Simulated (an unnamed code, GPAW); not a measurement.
# Optical response of a layer of SnI2 (model structure), part 2 of 2

Aim: how much light one layer of SnI2 (model structure) absorbs, and at which energies. The cell was made here by substitution or stacking, whether or not such a phase is known. The cell is first relaxed with the unnamed code.

GPAW 26.7.0; DFT, PBE, plane-wave PAW (GPAW data sets), scalar-relativistic, RPA, optical limit.

So far: Set-up; Relaxation.

## (3) Ground state

The self-consistent density comes first; it also tells whether there is a gap, which decides the occupations and the need for a Drude term.

This step: DFT, PBE, plane-wave PAW (GPAW data sets), scalar-relativistic, ground state (GPAW 26.7.0).

The cell differs from the one that the last finished run ended in (c 30.882 → 19.395 Å).

gs.py reads:

```python
from ase import Atoms
from ase.dft.bandgap import bandgap
from gpaw import GPAW, PW, FermiDirac

atoms = Atoms(['I', 'I', 'Sn'],
              cell=[[4.577613869233, 0.000000000000, 0.000000000000],
                    [-2.288806934616, 3.964329899472, 0.000000000000],
                    [0.000000000000, 0.000000000000, 19.395000000000]],
              scaled_positions=[[0.000000000000, 0.000000000000, 0.595118422800],
                                [0.666666666667, 0.333333333333, 0.404881577200],
                                [0.333333333333, 0.666666666667, 0.500000000000]],
              pbc=[True, True, False])
atoms.calc = GPAW(mode=PW(400), xc='PBE', kpts={'size': (6, 6, 1), 'gamma': True},
                  occupations=FermiDirac(0.05), maxiter=150, txt='gs.txt')
print('energy (eV)', atoms.get_potential_energy())
print('Fermi level (eV)', atoms.calc.get_fermi_level())
print('valence electrons', atoms.calc.get_number_of_electrons())
print('gap (eV)', bandgap(atoms.calc, output=None)[0])
print('direct gap (eV)', bandgap(atoms.calc, direct=True, output=None)[0])
atoms.calc.write('gs.gpw')
```

Command:

```
> OMP_NUM_THREADS=1 python gs.py
```

Numbers of over 12 decimals in the logs are rounded to 6 here.

The log of the run:

```text
__  _  _
 | _ |_)|_||  |
 |__||  | ||/\| - 26.7.0

Versions:
  Python: 3.12.14
  ASE:    3.29.0
  Numpy:  2.5.5
  Scipy:  1.18.1
  Libxc:  7.0.0

Input parameters:
  mode=PW(ecut=400.0),
  kpts=MonkhorstPack(size=(6, 6, 1), gamma=True),
  maxiter=150,
  occupations=Occupations(name='fermi-dirac', width=0.05, fixmagmom=False),
  xc=XC(name='PBE')

Diagonalizing LCAO Hamiltonian
Converting LCAO to pw mode

       I
         Sn

             I

Atoms  # Å, Bohr magnetons
|   | symbol |         x |        y |         z |    initial magnetic moments |
| 0 |      I |  0.000000 | 0.000000 | 11.542322 | ( 0.0000,  0.0000,  0.0000) |
| 1 |      I |  2.288807 | 1.321443 |  7.852678 | ( 0.0000,  0.0000,  0.0000) |
| 2 |     Sn | -0.000000 | 2.642887 |  9.697500 | ( 0.0000,  0.0000,  0.0000) |

Unit cell  # Å
| periodic |         x |        y |         z |   lengths |     angles |
|      yes |  4.577614 | 0.000000 |  0.000000 |  4.577614 |  90.000000 |
|      yes | -2.288807 | 3.964330 |  0.000000 |  4.577614 |  90.000000 |
|       no |  0.000000 | 0.000000 | 19.395000 | 19.395000 | 120.000000 |

Number of symmetries: 6
Symmetry operations  # r_c * U_cc + t_c -> r_c
|   | kind |            matrix            |
| 0 |  σ   |  1, 1, 0,  0,-1, 0,  0, 0, 1 |
| 1 |  E   |  1, 0, 0,  0, 1, 0,  0, 0, 1 |
| 2 |  C3  |  0, 1, 0, -1,-1, 0,  0, 0, 1 |
| 3 |  σ   |  0,-1, 0, -1, 0, 0,  0, 0, 1 |
| 4 |  σ   | -1, 0, 0,  1, 1, 0,  0, 0, 1 |
| 5 |  C3  | -1,-1, 0,  1, 0, 0,  0, 0, 1 |

BZ-sampling:
  Number of BZ points: 36
  Number of IBZ points: 7

  Monkhorst-Pack size: [6, 6, 1]
  Monkhorst-Pack shift: [0.083333, 0.083333, 0.0]

K-points  # in reciprocal-cell coordinates
|   |                                coordinates |     weight |
| 0 | (  0.00000000,   0.00000000,   0.00000000) | 0.02777778 |
| 1 | (  0.16666667,   0.00000000,   0.00000000) | 0.16666667 |
| 2 | (  0.33333333,  -0.16666667,   0.00000000) | 0.16666667 |
| 3 | (  0.33333333,   0.00000000,   0.00000000) | 0.16666667 |
| 4 | (  0.33333333,   0.33333333,   0.00000000) | 0.05555556 |
| 5 | (  0.50000000,   0.33333333,   0.00000000) | 0.33333333 |
| 6 | (  0.50000000,   0.50000000,   0.00000000) | 0.08333333 |

Plane wave coefficients: 6453
Cutoff: 400.0 eV

Spin-components: 1 (collinear spins)
Bands:           17
Projectors:      16
Spin-degeneracy: 2
Datatype:        complex128

Parallelization:
  kpt:    1
  domain: 1
  band:   1

Density:
  Valence electrons: 28.0
  Components: 1
  Grid points: [24 24 90]
  Charge: 0.0  # |e|

Potential:
  Grid points: [24 24 90]

species:
  I:
    name:    Iodine
    id:
    Z:       53.0
    valence: 7
    core:    46
    charge:  0.0  # [|e|]
    compensation charges:
      type: gauss
      rc: 0.37  # [Å]
      lmax: 2
    cutoffs:
      filter: 2.06  # [Å]
      core: 2.90  # [Å]
    projectors
    | kind |    occ | energy [eV] | rcut [Å] |
    |   5s |  2.000 |     -17.382 |    1.164 |
    |   5p |  5.000 |      -7.088 |    1.164 |
    |    s |        |       9.829 |    1.164 |
    |    p |        |      20.123 |    1.164 |
    |    d |        |       0.000 |    1.164 |

    Using partial waves for I as LCAO basis

  Sn:
    name:    Tin
    id:
    Z:       50.0
    valence: 14
    core:    36
    charge:  0.0  # [|e|]
    compensation charges:
      type: gauss
      rc: 0.38  # [Å]
      lmax: 2
    cutoffs:
      filter: 2.23  # [Å]
      core: 2.35  # [Å]
    projectors
    | kind |    occ | energy [eV] | rcut [Å] |
    |   5s |  2.000 |     -10.538 |    1.201 |
    |   5p |  2.000 |      -3.696 |    1.270 |
    |   4d | 10.000 |     -25.845 |    1.185 |
    |    s |        |      16.674 |    1.201 |
    |    p |        |      23.515 |    1.270 |
    |    d |        |       1.367 |    1.185 |

    Using partial waves for Sn as LCAO basis

Reference energy: -555092.284640  # eV

eigensolver:
  PPCG
  Converge bands: occupied
  niter=2

density mixing:
  MSR1-Mixer
  Pratt-step length: 0.05
  Maximum mixing coefficient: 0.75
  Old densities: 10
  SVD Regularization: 0.005
  Good broyden scale: 1.0
  Trust region scale: 1.0
  Backstep threshold: 4.0
  History deletion threshold: 6.0
  Fourier metric: weight=20.0, sigma=0.015

occupation numbers:
  Fermi-Dirac:
    width: 0.0500  # eV

poisson solver:
  ecut: 3200.0  # eV

xc functional:
  name: PBE with 2 nearest neighbor stencil

convergence criteria:
- Maximum [total energy] change in last 3 cyles: 0.0005 eV / valence electron
- Maximum integral of absolute [dens]ity change: 0.0001 electrons / valence electron
- Maximum integral of absolute [eigenst]ate change: 4e-08 eV^2 / valence electron
maximum number of iterations: 150

SCF iterations
|iter     |      energy | eigst |  dens |
|iter:   1||   -8.648747 | -0.35 |       |
|iter:   2||   -8.612607 | -2.15 | -1.39 |
|iter:   3||   -8.511110 | -2.14 | -1.44 |
|iter:   4||   -8.513321 | -3.65 | -1.89 |
|iter:   5||   -8.514492c| -4.40 | -2.34 |
|iter:   6||   -8.514515c| -5.55 | -3.24 |
|iter:   7||   -8.514519c| -6.41 | -3.71 |
|iter:   8||   -8.514519c| -7.19 | -4.17c|
|iter:   9||   -8.514519c| -7.51c| -4.66c|

Converged in 9 steps
Energy contributions relative to reference atoms: (reference = -555092.284640)

Energy contributions:
  Kinetic:          14.476343
  Coulomb:         -15.664597
  Zero:              0.070710
  External:          0.000000
  Xc:               -7.396975
  Entropy:          -0.000000
  Spinorbit:         0.000000
  ----------------------------
  Free energy:      -8.514519
  Extrapolated:     -8.514519

dipole moment: (-11.594268, -19.197793, 0.000181)  # |e|*Ang

Fermi level: -1.944
Eigenvalues  # (at kpt = [0.000, 0.000, 0.000])
| band index |      eig [eV] | occ [0-2] |
|          0 |       -23.803 |     2.000 |
|        ... |               |           |
|          6 |       -14.605 |     2.000 |
|          7 |        -8.707 |     2.000 |
|          8 |        -4.375 |     2.000 |
|          9 |        -4.167 |     2.000 |
|         10 |        -4.167 |     2.000 |
|         11 |        -3.989 |     2.000 |
|         12 |        -3.989 |     2.000 |
|         13 |        -3.404 |     2.000 |
|         14 |        -0.965 |     0.000 |
|         15 |        -0.095 |     0.000 |
|         16 |        -0.095 |     0.000 |

Gap: 2.072 eV
Transition (v -> c):
  (s=0, k=2, n=13, [0.33, -0.17, 0.00]) -> (s=0, k=0, n=14, [0.00, 0.00, 0.00])
Direct/indirect transitions are different
Direct gap: 2.439 eV
Transition at: (s=0, k=0, n=13, [0.00, 0.00, 0.00])
vacuum-level: 3.002  # V

--- standard output ---
energy (eV) -8.514519
Fermi level (eV) -1.943729
valence electrons 28.0
gap (eV) 2.072064
direct gap (eV) 2.438855
```

Numbers from this step:

| Quantity | Value |
| --- | --- |
| energy | -8.515 eV |
| Fermi energy | -1.944 eV |
| gap on the k-mesh | 2.072 eV |
| direct gap on the mesh | 2.439 eV |
| electrons | 28 |

There is a gap, 2.07 eV on this mesh (points off the mesh can give less), so no carriers' term is needed.

## (4) Bands for the response

The response needs many more empty bands than the density does.

This step: DFT, PBE, plane-wave PAW (GPAW data sets), scalar-relativistic, bands at fixed density (GPAW 26.7.0).

nscf.py reads:

```python
from ase.dft.bandgap import bandgap
from gpaw import GPAW, FermiDirac

calc = GPAW('gs.gpw').fixed_density(kpts={'size': (18, 18, 1), 'gamma': True}, nbands=70, convergence={'bands': 64},
                                    occupations=FermiDirac(0.001), txt='nscf.txt')
print('gap (eV)', bandgap(calc, output=None)[0])
print('direct gap (eV)', bandgap(calc, direct=True, output=None)[0])
print('top band over the Fermi level (eV)', min(calc.get_eigenvalues(kpt=k)[63] for k in range(len(calc.get_ibz_k_points()))) - calc.get_fermi_level())
calc.write('full.gpw', mode='all')
```

Command:

```
> OMP_NUM_THREADS=1 python nscf.py
```

The log of the run:

```text
Diagonalizing LCAO Hamiltonian
Converting LCAO to pw mode
convergence criteria:
- Maximum integral of absolute [eigenst]ate change: 4e-08 eV^2 / valence electron
maximum number of iterations: 150

SCF iterations
|iter     |      energy | eigst |  dens |
|iter:   1||             | +3.58 |       |
|iter:   2||             | +2.17 |       |
|iter:   3||             | +1.20 |       |
|iter:   4||             | +0.12 |       |
|iter:   5||             | -0.67 |       |
|iter:   6||             | -1.21 |       |
|iter:   7||             | -1.76 |       |
|iter:   8||             | -2.24 |       |
|iter:   9||             | -2.74 |       |
|iter:  10||             | -3.20 |       |
|iter:  11||             | -3.63 |       |
|iter:  12||             | -4.03 |       |
|iter:  13||             | -4.46 |       |
|iter:  14||             | -4.88 |       |
|iter:  15||             | -5.34 |       |
|iter:  16||             | -5.72 |       |
|iter:  17||             | -6.09 |       |
|iter:  18||             | -6.42 |       |
|iter:  19||             | -6.68 |       |
|iter:  20||             | -6.93 |       |
|iter:  21||             | -7.13 |       |
|iter:  22||             | -7.36 |       |
|iter:  23||             | -7.56c|       |
SCF steps: 23
  __  _  _
 | _ |_)|_||  |
 |__||  | ||/\| - 26.7.0

Versions:
  Python: 3.12.14
  ASE:    3.29.0
  Numpy:  2.5.5
  Scipy:  1.18.1
  Libxc:  7.0.0

Input parameters:
  mode=PW(ecut=400.0),
  convergence={'bands': 64},
  gpts=array([24, 24, 90]),
  kpts=MonkhorstPack(size=(18, 18, 1), gamma=True),
  maxiter=150,
  nbands=70,
  occupations=Occupations(name='fermi-dirac', width=0.001, fixmagmom=False),
  parallel={},
  xc=XC(name='PBE')

--- standard output ---
gap (eV) 2.045245
direct gap (eV) 2.434747
top band over the Fermi level (eV) 16.482334
```

This step gave:

| Quantity | Value |
| --- | --- |
| gap on the k-mesh | 2.045 eV |
| direct gap on the mesh | 2.435 eV |

## (5) Dielectric function, RPA

Transitions between filled and empty bands, summed over the zone, give the optical response, so mesh, band count and broadening shape it.

The induced potential is part of this response.

This step: DFT, PBE, plane-wave PAW (GPAW data sets), scalar-relativistic, RPA, optical limit (GPAW 26.7.0).

df.py reads:

```python
from gpaw.response.df import DielectricFunction

df = DielectricFunction('full.gpw', frequencies={'type': 'nonlinear', 'domega0': 0.03, 'omega2': 8},
                        ecut=50,
                        eta=0.15,
                        nbands=64,
                        truncation='2D',
                        txt='df.txt')
for direction in ['x', 'z']:
    df.get_polarizability(xc='RPA', direction=direction, filename=f'df_{direction}.csv')
```

Command:

```
> OMP_NUM_THREADS=1 python df.py
```

The log of the run:

```text
Using integrator: PointIntegrator
NonLinearFrequencyDescriptor(from 0.000 to 39.674 eV, 434 points)
Nonperiodic BCs:  [False False  True]
Using integrator: PointIntegrator
NonLinearFrequencyDescriptor(from 0.000 to 39.674 eV, 434 points)
Nonperiodic BCs:  [False False  True]

Calculating chi0 body with:
    Ground state adapter containing:
    Number of spins: 1
    Number of kpoints: 324
    Number of irreducible kpoints: 37
    Number of completely occupied states: 14
    Number of partially occupied states: 14

    Linear response parametrization:
    q_c: [0.0, 0.0, 0.0]
    Number of frequency points: 434
    Planewave cutoff: 50.0
    Number of bands: 64
    Number of planewaves: 305
    Broadening (eta): 0.15

Integrating chi0 body.

Symmetries of q_c:
    Direct symmetries (Uq -> q): 6
    Indirect symmetries (TUq -> q): 6
In total 12 allowed symmetries.

37 groups of equivalent kpoints. 88.580247% reduction.

Integral kind: spectral function

Calculating chi0 optical extensions with:
    Ground state adapter containing:
    Number of spins: 1
    Number of kpoints: 324
    Number of irreducible kpoints: 37
    Number of completely occupied states: 14
    Number of partially occupied states: 14

    Linear response parametrization:
    Number of frequency points: 434
    Planewave cutoff: 50.0
    Number of bands: 64
    Number of planewaves: 305
    Broadening (eta): 0.15
Integrating chi0 head and wings.

Symmetries of q_c:
    Direct symmetries (Uq -> q): 6
    Indirect symmetries (TUq -> q): 6
In total 12 allowed symmetries.

37 groups of equivalent kpoints. 88.580247% reduction.

Integral kind: spectral function wings
```

Read-outs, printed or worked out from the files:

| Quantity | Value |
| --- | --- |
| static polarisability along x | 3.004 Å |
| strongest absorbance peak | 3.947 eV |
| peak absorbance | 17.02 % |

Values under the direct gap are tails of Lorentzian lines. Absorbance of the free sheet, E ∥ x against photon energy; read off at these points:

```tsv
photon energy (eV)	absorbance of the free sheet, E ∥ x (%)
0.00	0
0.50	0.00877
1.00	0.0396
1.50	0.112
2.00	0.301
2.50	1.28
3.00	5.73
3.50	11.6
3.94	17.0
4.00	16.8
4.50	10.5
5.00	11.8
5.12	12.5
5.50	4.78
6.00	3.72
6.50	2.62
7.00	3.31
7.50	6.62
7.91	7.03
8.00	6.83
8.50	5.94
9.00	5.25
9.50	5.44
10.00	5.29
10.50	7.34
11.00	5.75
11.50	4.37
12.00	4.29
12.50	3.86
13.00	3.45
13.50	3.16
14.00	2.78
14.50	2.70
15.00	2.69
15.50	2.69
16.00	3.85
```

The Im polarisability per area has structure finer than the step of the table below, so its rows give means over 0.5 eV, whole bins alone (the curve runs from 0 to 16.4 eV). Peaks (eV: height): E ∥ x 3.94: 8.27; E ∥ z 7.10: 0.375, 10.45: 0.414, 14.77: 0.918.

Values under the direct gap are tails of Lorentzian lines. Im polarisability per area against photon energy; means over each step:

```tsv
photon energy (eV)	E ∥ x (Å)	E ∥ z (Å)
0.5	0.0278	4.2e-4
1.0	0.0629	8.7e-4
1.5	0.120	0.00140
2.0	0.249	0.00226
2.5	0.878	0.00551
3.0	3.23	0.00649
3.5	6.09	0.00866
4.0	7.52	0.0140
4.5	4.45	0.0210
5.0	4.15	0.0172
5.5	1.74	0.0238
6.0	0.968	0.0411
6.5	0.700	0.0822
7.0	0.803	0.278
7.5	1.38	0.199
8.0	1.42	0.227
8.5	1.16	0.172
9.0	0.978	0.170
9.5	0.946	0.206
10.0	0.906	0.309
10.5	1.10	0.379
11.0	0.860	0.262
11.5	0.644	0.343
12.0	0.585	0.395
12.5	0.493	0.544
13.0	0.429	0.585
13.5	0.383	0.673
14.0	0.330	0.825
14.5	0.303	0.890
15.0	0.289	0.875
15.5	0.297	0.834
16.0	0.389	0.774
```

The Re polarisability per area by photon energy:

```tsv
photon energy (eV)	E ∥ x (Å)	E ∥ z (Å)
0.0	3.00	0.429
0.5	3.05	0.429
1.0	3.19	0.431
1.5	3.48	0.435
2.0	4.03	0.441
2.5	5.19	0.448
3.0	6.42	0.455
3.5	4.73	0.466
4.0	0.177	0.481
4.5	-1.25	0.489
5.0	-1.34	0.507
5.5	-2.66	0.544
6.0	-1.34	0.572
6.5	-0.690	0.652
7.0	-0.0776	0.687
7.5	-0.00537	0.513
8.0	-0.460	0.514
8.5	-0.595	0.516
9.0	-0.474	0.557
9.5	-0.415	0.620
10.0	-0.397	0.655
10.5	-0.440	0.525
11.0	-0.713	0.568
11.5	-0.615	0.643
12.0	-0.624	0.684
12.5	-0.547	0.685
13.0	-0.510	0.612
13.5	-0.447	0.612
14.0	-0.426	0.563
14.5	-0.359	0.394
15.0	-0.310	0.245
15.5	-0.206	0.150
16.0	-0.227	0.130
```

## (6) Results

- static polarisability along x: 3.00 Å
- strongest absorbance peak: 3.95 eV
- peak absorbance: 17.0 %

What this shows: At this level (PBE, RPA) the SnI2 sheet has a static in-plane polarisability of 3.00 Å and absorbs 0.5 % of green light at normal incidence. In the base run the highest peak of the absorbance is 17.0 % of normally incident light, at 3.95 eV (E ∥ x, up to 16 eV). On the mesh the gap is 2.05 eV and the least direct gap 2.43 eV, so on this mesh the band edges lie at different points. Excitons and phonon-assisted transitions are missing; PBE gaps are as a rule too small, which pulls the onset down and the polarisability up. Spin-orbit coupling is left out although heavy atoms are present. The sum runs over mesh points, so small or evenly spaced maxima can still be ripples of the mesh. The curves end at 16 eV, about where the summed bands run out. GPAW gives the polarisability directly, with the Coulomb interaction cut off across the sheet.

[Machine, clock and banner lines and Python warnings are left out of the logs.]

[Logs are printed without paths, hosts, clocks, repeated set-up lines and the standing remarks that a program may print on its own settings, such as how far it seeks lower states.]

[Hosts, paths, dates, database ids (printed as entryN), source tags and the programs' standing remarks are cut or masked in the printed files.]
